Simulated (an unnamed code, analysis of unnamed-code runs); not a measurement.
# Preparing AlClO (Pmmn) as a host crystal, part 3 of 3

Aim: the runs on the perfect crystal AlClO (Pmmn) that a defect calculation needs first.

unnamed code; plane-wave PAW DFT, LDA; relaxation of the host's cell and atoms (the session's first sound run).

So far. Step 3 (Dielectric tensors of the host): The principal values of the electronic dielectric tensor are 2.94, 3.12 and 3.43. The principal values of the static dielectric tensor are 4.65, 5.08 and 9.45.

## (7) Defect free supercell relaxed from displaced atoms

This step: plane-wave PAW DFT, LDA; relaxation of the defect-free supercell from random displacements, a test of the host's stability (unnamed code).

Contents of pristine.rattled/input.yaml:

```yaml
crystal:
  lattice:
    - [6.2235768279, 7.1926694132, 0.0]
    - [-6.2235768279, 7.1926694132, 0.0]
    - [0.0, 0.0, 7.647512039]
  atoms:
    - { symbol: Al, position: [0.125, 0.375, 0.8931245516] }
    - { symbol: Al, position: [0.375, 0.125, 0.8931245516] }
    - { symbol: Al, position: [0.125, 0.125, 0.1068754484] }
    - { symbol: Al, position: [0.375, 0.375, 0.1068754484] }
    - { symbol: Cl, position: [0.0, 0.0, 0.6754853163] }
    - { symbol: Cl, position: [0.25, 0.25, 0.6754853163] }
    - { symbol: Cl, position: [0.0, 0.25, 0.3245146837] }
    - { symbol: Cl, position: [0.25, 0.0, 0.3245146837] }
    - { symbol: O, position: [0.0, 0.25, 0.9498004005] }
    - { symbol: O, position: [0.25, 0.0, 0.9498004005] }
    - { symbol: O, position: [0.0, 0.0, 0.0501995995] }
    - { symbol: O, position: [0.25, 0.25, 0.0501995995] }
    - { symbol: Al, position: [0.125, 0.875, 0.8931245516] }
    - { symbol: Al, position: [0.375, 0.625, 0.8931245516] }
    - { symbol: Al, position: [0.125, 0.625, 0.1068754484] }
    - { symbol: Al, position: [0.375, 0.875, 0.1068754484] }
    - { symbol: Cl, position: [0.0, 0.5, 0.6754853163] }
    - { symbol: Cl, position: [0.25, 0.75, 0.6754853163] }
    - { symbol: Cl, position: [0.0, 0.75, 0.3245146837] }
    - { symbol: Cl, position: [0.25, 0.5, 0.3245146837] }
    - { symbol: O, position: [0.0, 0.75, 0.9498004005] }
    - { symbol: O, position: [0.25, 0.5, 0.9498004005] }
    - { symbol: O, position: [0.0, 0.5, 0.0501995995] }
    - { symbol: O, position: [0.25, 0.75, 0.0501995995] }
    - { symbol: Al, position: [0.625, 0.375, 0.8931245516] }
    - { symbol: Al, position: [0.875, 0.125, 0.8931245516] }
    - { symbol: Al, position: [0.625, 0.125, 0.1068754484] }
    - { symbol: Al, position: [0.875, 0.375, 0.1068754484] }
    - { symbol: Cl, position: [0.5, 0.0, 0.6754853163] }
    - { symbol: Cl, position: [0.75, 0.25, 0.6754853163] }
    - { symbol: Cl, position: [0.5, 0.25, 0.3245146837] }
    - { symbol: Cl, position: [0.75, 0.0, 0.3245146837] }
    - { symbol: O, position: [0.5, 0.25, 0.9498004005] }
    - { symbol: O, position: [0.75, 0.0, 0.9498004005] }
    - { symbol: O, position: [0.5, 0.0, 0.0501995995] }
    - { symbol: O, position: [0.75, 0.25, 0.0501995995] }
    - { symbol: Al, position: [0.625, 0.875, 0.8931245516] }
    - { symbol: Al, position: [0.875, 0.625, 0.8931245516] }
    - { symbol: Al, position: [0.625, 0.625, 0.1068754484] }
    - { symbol: Al, position: [0.875, 0.875, 0.1068754484] }
    - { symbol: Cl, position: [0.5, 0.5, 0.6754853163] }
    - { symbol: Cl, position: [0.75, 0.75, 0.6754853163] }
    - { symbol: Cl, position: [0.5, 0.75, 0.3245146837] }
    - { symbol: Cl, position: [0.75, 0.5, 0.3245146837] }
    - { symbol: O, position: [0.5, 0.75, 0.9498004005] }
    - { symbol: O, position: [0.75, 0.5, 0.9498004005] }
    - { symbol: O, position: [0.5, 0.5, 0.0501995995] }
    - { symbol: O, position: [0.75, 0.75, 0.0501995995] }
basis:
  ecutwfc: 420
  xc_grid: 2
hamiltonian:
  xc: lda
kpoints:
  mp_grid: { grid: [1, 1, 1] }
scf:
  occupations: { method: fermi_dirac, width: 0.01 }
  max_iter: 80
output:
  forces: true
relax:
  f_tol: 0.01
  max_steps: 120
  random_displacement: { amplitude: 0.08, seed: 57 }
checkpoint:
  write: "../pristine.rattled.run"
  compress: false
  write_wavefunctions: false
  write_every: 100000
```

The run is started by

```sh
$ dft run input.yaml --threads 4 --pin off --max-ram 7536MiB --backend cpu --events-out ev --progress --plain --runs-dir out
```

Numbers of over 12 decimals in the logs are rounded to 6 here.

Output:

```text
[...]
Crystal: 48 atoms, lattice volume = 684.668 Å³
Basis set: ecut = 420 eV, 13393 PW (Γ), exchange–correlation on 128×128×108 points (8 copies of the dense FFT grid, shifted against one another)
Bands: 176, of which v1, the nominal top of the filled ones, is band 128 counted from 1 (127 counted from 0)
Symmetry: 1 space group operations
k-points: 1
[...]
SCF iter   1: F=—  HF=-33870.630622 eV  |F-HF|=—  |Δ(HF+E_count)|=         —  Δρ=1.07e-2  dr2=6.82e-1  ethr=1.77e-3  ⟨swp⟩=7.0  Hψ=863  notcnv=0  defer=28
[...]
SCF iter   7: F=-33870.412534 eV  HF=-33870.412534 eV  |F-HF|=3.03e-8  |Δ(HF+E_count)|=   9.17e-8  Δρ=1.19e-5  dr2=8.86e-7  ethr=9.77e-10  ⟨swp⟩=3.0  Hψ=598  notcnv=0
SCF 1 converged in 7 iterations: F = -33870.412534 eV  dr2 = 8.86e-7
[...]
relax step   1: F+E_penalty+E_count = -33870.41253412 eV  Δ(F+E_penalty+E_count) = +0.000e0 eV  max|allowed force component| = 2.653e0 eV/Å  Δτ_max = 0.0000 Å  (7 SCF iters, dr2 threshold 2.50e-6 eV, accepted)
[...]
relax step   2: F+E_penalty+E_count = -33871.90791558 eV  Δ(F+E_penalty+E_count) = -1.495e0 eV  max|allowed force component| = 1.757e0 eV/Å  Δτ_max = 0.0911 Å  (6 SCF iters, dr2 threshold 1.00e-4 eV, accepted)
relax step   3: F+E_penalty+E_count = -33872.60689052 eV  Δ(F+E_penalty+E_count) = -6.990e-1 eV  max|allowed force component| = 2.886e-1 eV/Å  Δτ_max = 0.0850 Å  (6 SCF iters, dr2 threshold 1.00e-4 eV, accepted)
relax step   4: F+E_penalty+E_count = -33872.63240319 eV  Δ(F+E_penalty+E_count) = -2.551e-2 eV  max|allowed force component| = 6.018e-3 eV/Å  Δτ_max = 0.0372 Å  (5 SCF iters, dr2 threshold 5.20e-6 eV, accepted)
[...]
SCF iter   4: F=-33872.632404 eV  HF=-33872.632404 eV  |F-HF|=3.57e-9  |Δ(HF+E_count)|=   8.09e-8  Δρ=9.79e-7  dr2=6.91e-9  ethr=3.91e-11  ⟨swp⟩=3.0  Hψ=594  notcnv=0
SCF 5 converged in 4 iterations: F = -33872.632404 eV  dr2 = 6.91e-9
relax step   5: F+E_penalty+E_count = -33872.63240389 eV  Δ(F+E_penalty+E_count) = -7.009e-7 eV  max|allowed force component| = 5.816e-3 eV/Å  Δτ_max = 0.0000 Å  (4 SCF iters, accepted)
SCF converged after 4 iterations
Free energy (F): -33872.632404 eV
[...]
Internal energy: -33872.632404 eV  (E = F + TS)
E sigma→0 (E₀):  -33872.632404 eV
Fermi energy:    6.958972 eV
[...]
--- Forces (eV/Å), atoms counted from 1 ---
  atom   1  Al    -0.00086041     0.00581298     0.00222567
  atom   2  Al     0.00030408     0.00305312     0.00422689
  atom   3  Al    -0.00077216    -0.00462477     0.00251472
  atom   4  Al    -0.00041720    -0.00150536     0.00300864
  atom   5  Cl    -0.00005327     0.00017416    -0.00301996
  atom   6  Cl     0.00038263     0.00422560    -0.00215635
  atom   7  Cl    -0.00077429     0.00294666     0.00007490
  atom   8  Cl     0.00125364    -0.00372672     0.00132076
  atom   9  O     -0.00252202    -0.00064021    -0.00259166
  atom  10  O      0.00041745     0.00019150    -0.00397264
  atom  11  O     -0.00010458     0.00116357    -0.00374649
  atom  12  O     -0.00073061    -0.00087648     0.00100185
  atom  13  Al     0.00170883    -0.00068323     0.00020727
  atom  14  Al     0.00409352     0.00220232     0.00325510
  atom  15  Al     0.00049697    -0.00168223     0.00342623
  atom  16  Al     0.00167290     0.00303416     0.00458091
  atom  17  Cl     0.00049660     0.00240896    -0.00444982
  atom  18  Cl     0.00087231    -0.00000365    -0.00057862
  atom  19  Cl     0.00016234     0.00015847     0.00199097
  atom  20  Cl     0.00409296    -0.00190046     0.00322842
  atom  21  O      0.00213196     0.00138839    -0.00196803
  atom  22  O     -0.00200396    -0.00094868    -0.00235726
  atom  23  O     -0.00076845    -0.00007608     0.00206429
  atom  24  O     -0.00135152    -0.00123009    -0.00198463
  atom  25  Al     0.00183430    -0.00165925    -0.00425143
  atom  26  Al     0.00217207     0.00049589     0.00212251
  atom  27  Al     0.00076531    -0.00316126     0.00581694
  atom  28  Al     0.00125581     0.00240442     0.00185407
  atom  29  Cl     0.00132188    -0.00114612    -0.00471501
  atom  30  Cl    -0.00206715    -0.00258009    -0.00107666
  atom  31  Cl     0.00113814     0.00055239     0.00268937
  atom  32  Cl     0.00017763    -0.00175364     0.00367017
  atom  33  O      0.00029873    -0.00041765     0.00049998
  atom  34  O     -0.00261889    -0.00051256    -0.00081961
  atom  35  O     -0.00021361     0.00197065    -0.00385627
  atom  36  O      0.00107139    -0.00185074    -0.00282510
  atom  37  Al    -0.00122582    -0.00036043    -0.00116430
  atom  38  Al    -0.00064507     0.00000000     0.00474139
  atom  39  Al    -0.00064100    -0.00299985     0.00479405
  atom  40  Al     0.00129280     0.00179266    -0.00151041
  atom  41  Cl    -0.00036862    -0.00178871    -0.00402751
  atom  42  Cl    -0.00290112     0.00093887    -0.00317709
  atom  43  Cl    -0.00126984    -0.00123198    -0.00127688
  atom  44  Cl     0.00054744    -0.00124210    -0.00042501
  atom  45  O     -0.00481213     0.00244404    -0.00374379
  atom  46  O     -0.00059377     0.00078961    -0.00005332
  atom  47  O     -0.00364045    -0.00040276     0.00113351
  atom  48  O      0.00138913     0.00085720    -0.00067876
  max |Σ_I F_I| component: 2.20e-5 eV/Å
--- Relaxed structure (5 steps of the walk, 5 accepted, 0 SCFs on fresh bases) ---
  F+E_penalty+E_count = -33872.63240389 eV   max|allowed force component| = 5.816e-3 eV/Å
  atoms:
    - { symbol: Al, position: [0.125567, 0.374639, 0.894410] }
    - { symbol: Al, position: [0.375570, 0.124667, 0.894382] }
    - { symbol: Al, position: [0.125629, 0.124719, 0.108291] }
    - { symbol: Al, position: [0.375598, 0.374724, 0.108130] }
    - { symbol: Cl, position: [0.000545, -0.000330, 0.676518] }
    - { symbol: Cl, position: [0.250389, 0.249488, 0.676397] }
    - { symbol: Cl, position: [0.000516, 0.249616, 0.326306] }
    - { symbol: Cl, position: [0.250751, -0.000144, 0.326282] }
    - { symbol: O, position: [0.000608, 0.249656, 0.951757] }
    - { symbol: O, position: [0.250587, -0.000310, 0.951733] }
    - { symbol: O, position: [0.000607, -0.000318, 0.051144] }
    - { symbol: O, position: [0.250608, 0.249712, 0.050972] }
    - { symbol: Al, position: [0.125548, 0.874735, 0.894511] }
    - { symbol: Al, position: [0.375557, 0.624723, 0.894356] }
    - { symbol: Al, position: [0.125581, 0.624708, 0.108164] }
    - { symbol: Al, position: [0.375585, 0.874684, 0.108250] }
    - { symbol: Cl, position: [0.000542, 0.499624, 0.676451] }
    - { symbol: Cl, position: [0.250562, 0.749767, 0.676430] }
    - { symbol: Cl, position: [0.000569, 0.749692, 0.326247] }
    - { symbol: Cl, position: [0.250603, 0.499818, 0.326137] }
    - { symbol: O, position: [0.000565, 0.749702, 0.951681] }
    - { symbol: O, position: [0.250613, 0.499680, 0.951567] }
    - { symbol: O, position: [0.000620, 0.499670, 0.050982] }
    - { symbol: O, position: [0.250591, 0.749698, 0.051032] }
    - { symbol: Al, position: [0.625604, 0.374743, 0.894481] }
    - { symbol: Al, position: [0.875589, 0.124716, 0.894483] }
    - { symbol: Al, position: [0.625569, 0.124742, 0.108142] }
    - { symbol: Al, position: [0.875586, 0.374713, 0.108289] }
    - { symbol: Cl, position: [0.500660, -0.000274, 0.676496] }
    - { symbol: Cl, position: [0.750739, 0.249810, 0.676472] }
    - { symbol: Cl, position: [0.500536, 0.249742, 0.326147] }
    - { symbol: Cl, position: [0.750594, -0.000186, 0.326220] }
    - { symbol: O, position: [0.500594, 0.249686, 0.951538] }
    - { symbol: O, position: [0.750611, -0.000285, 0.951670] }
    - { symbol: O, position: [0.500598, -0.000325, 0.051053] }
    - { symbol: O, position: [0.750567, 0.249754, 0.051064] }
    - { symbol: Al, position: [0.625613, 0.874684, 0.894517] }
    - { symbol: Al, position: [0.875604, 0.624694, 0.894396] }
    - { symbol: Al, position: [0.625608, 0.624710, 0.108214] }
    - { symbol: Al, position: [0.875566, 0.874718, 0.108332] }
    - { symbol: Cl, position: [0.500641, 0.499744, 0.676441] }
    - { symbol: Cl, position: [0.750584, 0.749642, 0.676475] }
    - { symbol: Cl, position: [0.500619, 0.749691, 0.326283] }
    - { symbol: Cl, position: [0.750660, 0.499785, 0.326281] }
    - { symbol: O, position: [0.500606, 0.749651, 0.951699] }
    - { symbol: O, position: [0.750615, 0.499723, 0.951685] }
    - { symbol: O, position: [0.500642, 0.499662, 0.050986] }
    - { symbol: O, position: [0.750571, 0.749738, 0.051055] }
```

The job ended after 5.9 s (4 threads of Intel Xeon Platinum 8488C (Sapphire Rapids), shared host; peak memory 0.79 GiB; 21 s of CPU time).

The steps of the relaxation:

| step | energy less that of the first step (eV) | largest force component (eV/Å) |
| --- | --- | --- |
| 1 | 0.0000 | 2.6528 |
| 2 | -1.4954 | 1.7573 |
| 3 | -2.1944 | 0.2886 |
| 4 | -2.2199 | 0.0060 |
| 5 | -2.2199 | 0.0058 |

The relaxation ends 46 meV an atom lower than the displaced start, with a largest force component of 0.0058 eV/Å.

## (8) What came out

- primitive cell vectors, lengths: 3.112, 3.596, 7.648 Å
- electronic dielectric constant: principal values (2.94, 3.12, 3.43)
- static dielectric constant: principal values (4.65, 5.08, 9.45)
- gap on the k-mesh of the response run (PBEsol): 5.94 eV
- supercell relaxed in its symmetry less the displaced and relaxed one: 0.000 eV
- energy an atom at the zone centre alone less that on the dense mesh: 0.004 eV

What this shows: Step 7: The energy fell by 2.220 eV from the randomly displaced start; the atoms end within 0.005 Å of the sites as typed, once the mean shift is taken out. The displaced cell ends within 0.01 eV of the symmetric one relaxed in its symmetry, so no lower structure shows in this supercell. The k-mesh can miss the band edges, so this gap is an upper bound at this level. All at zero temperature.

[Logs are printed without paths, hosts, clocks, repeated set-up lines and the standing remarks that a program may print on its own settings, such as how far it seeks lower states.]

[Hosts, paths, dates, database ids (printed as entryN), source tags and the programs' standing remarks are cut or masked in the printed files.]

[Runs of the host that timed out are not shown.]

[For some hosts the program warned that the k-mesh of the response run may be too coarse for force constants and the static dielectric constant; such warnings are not always shown.]
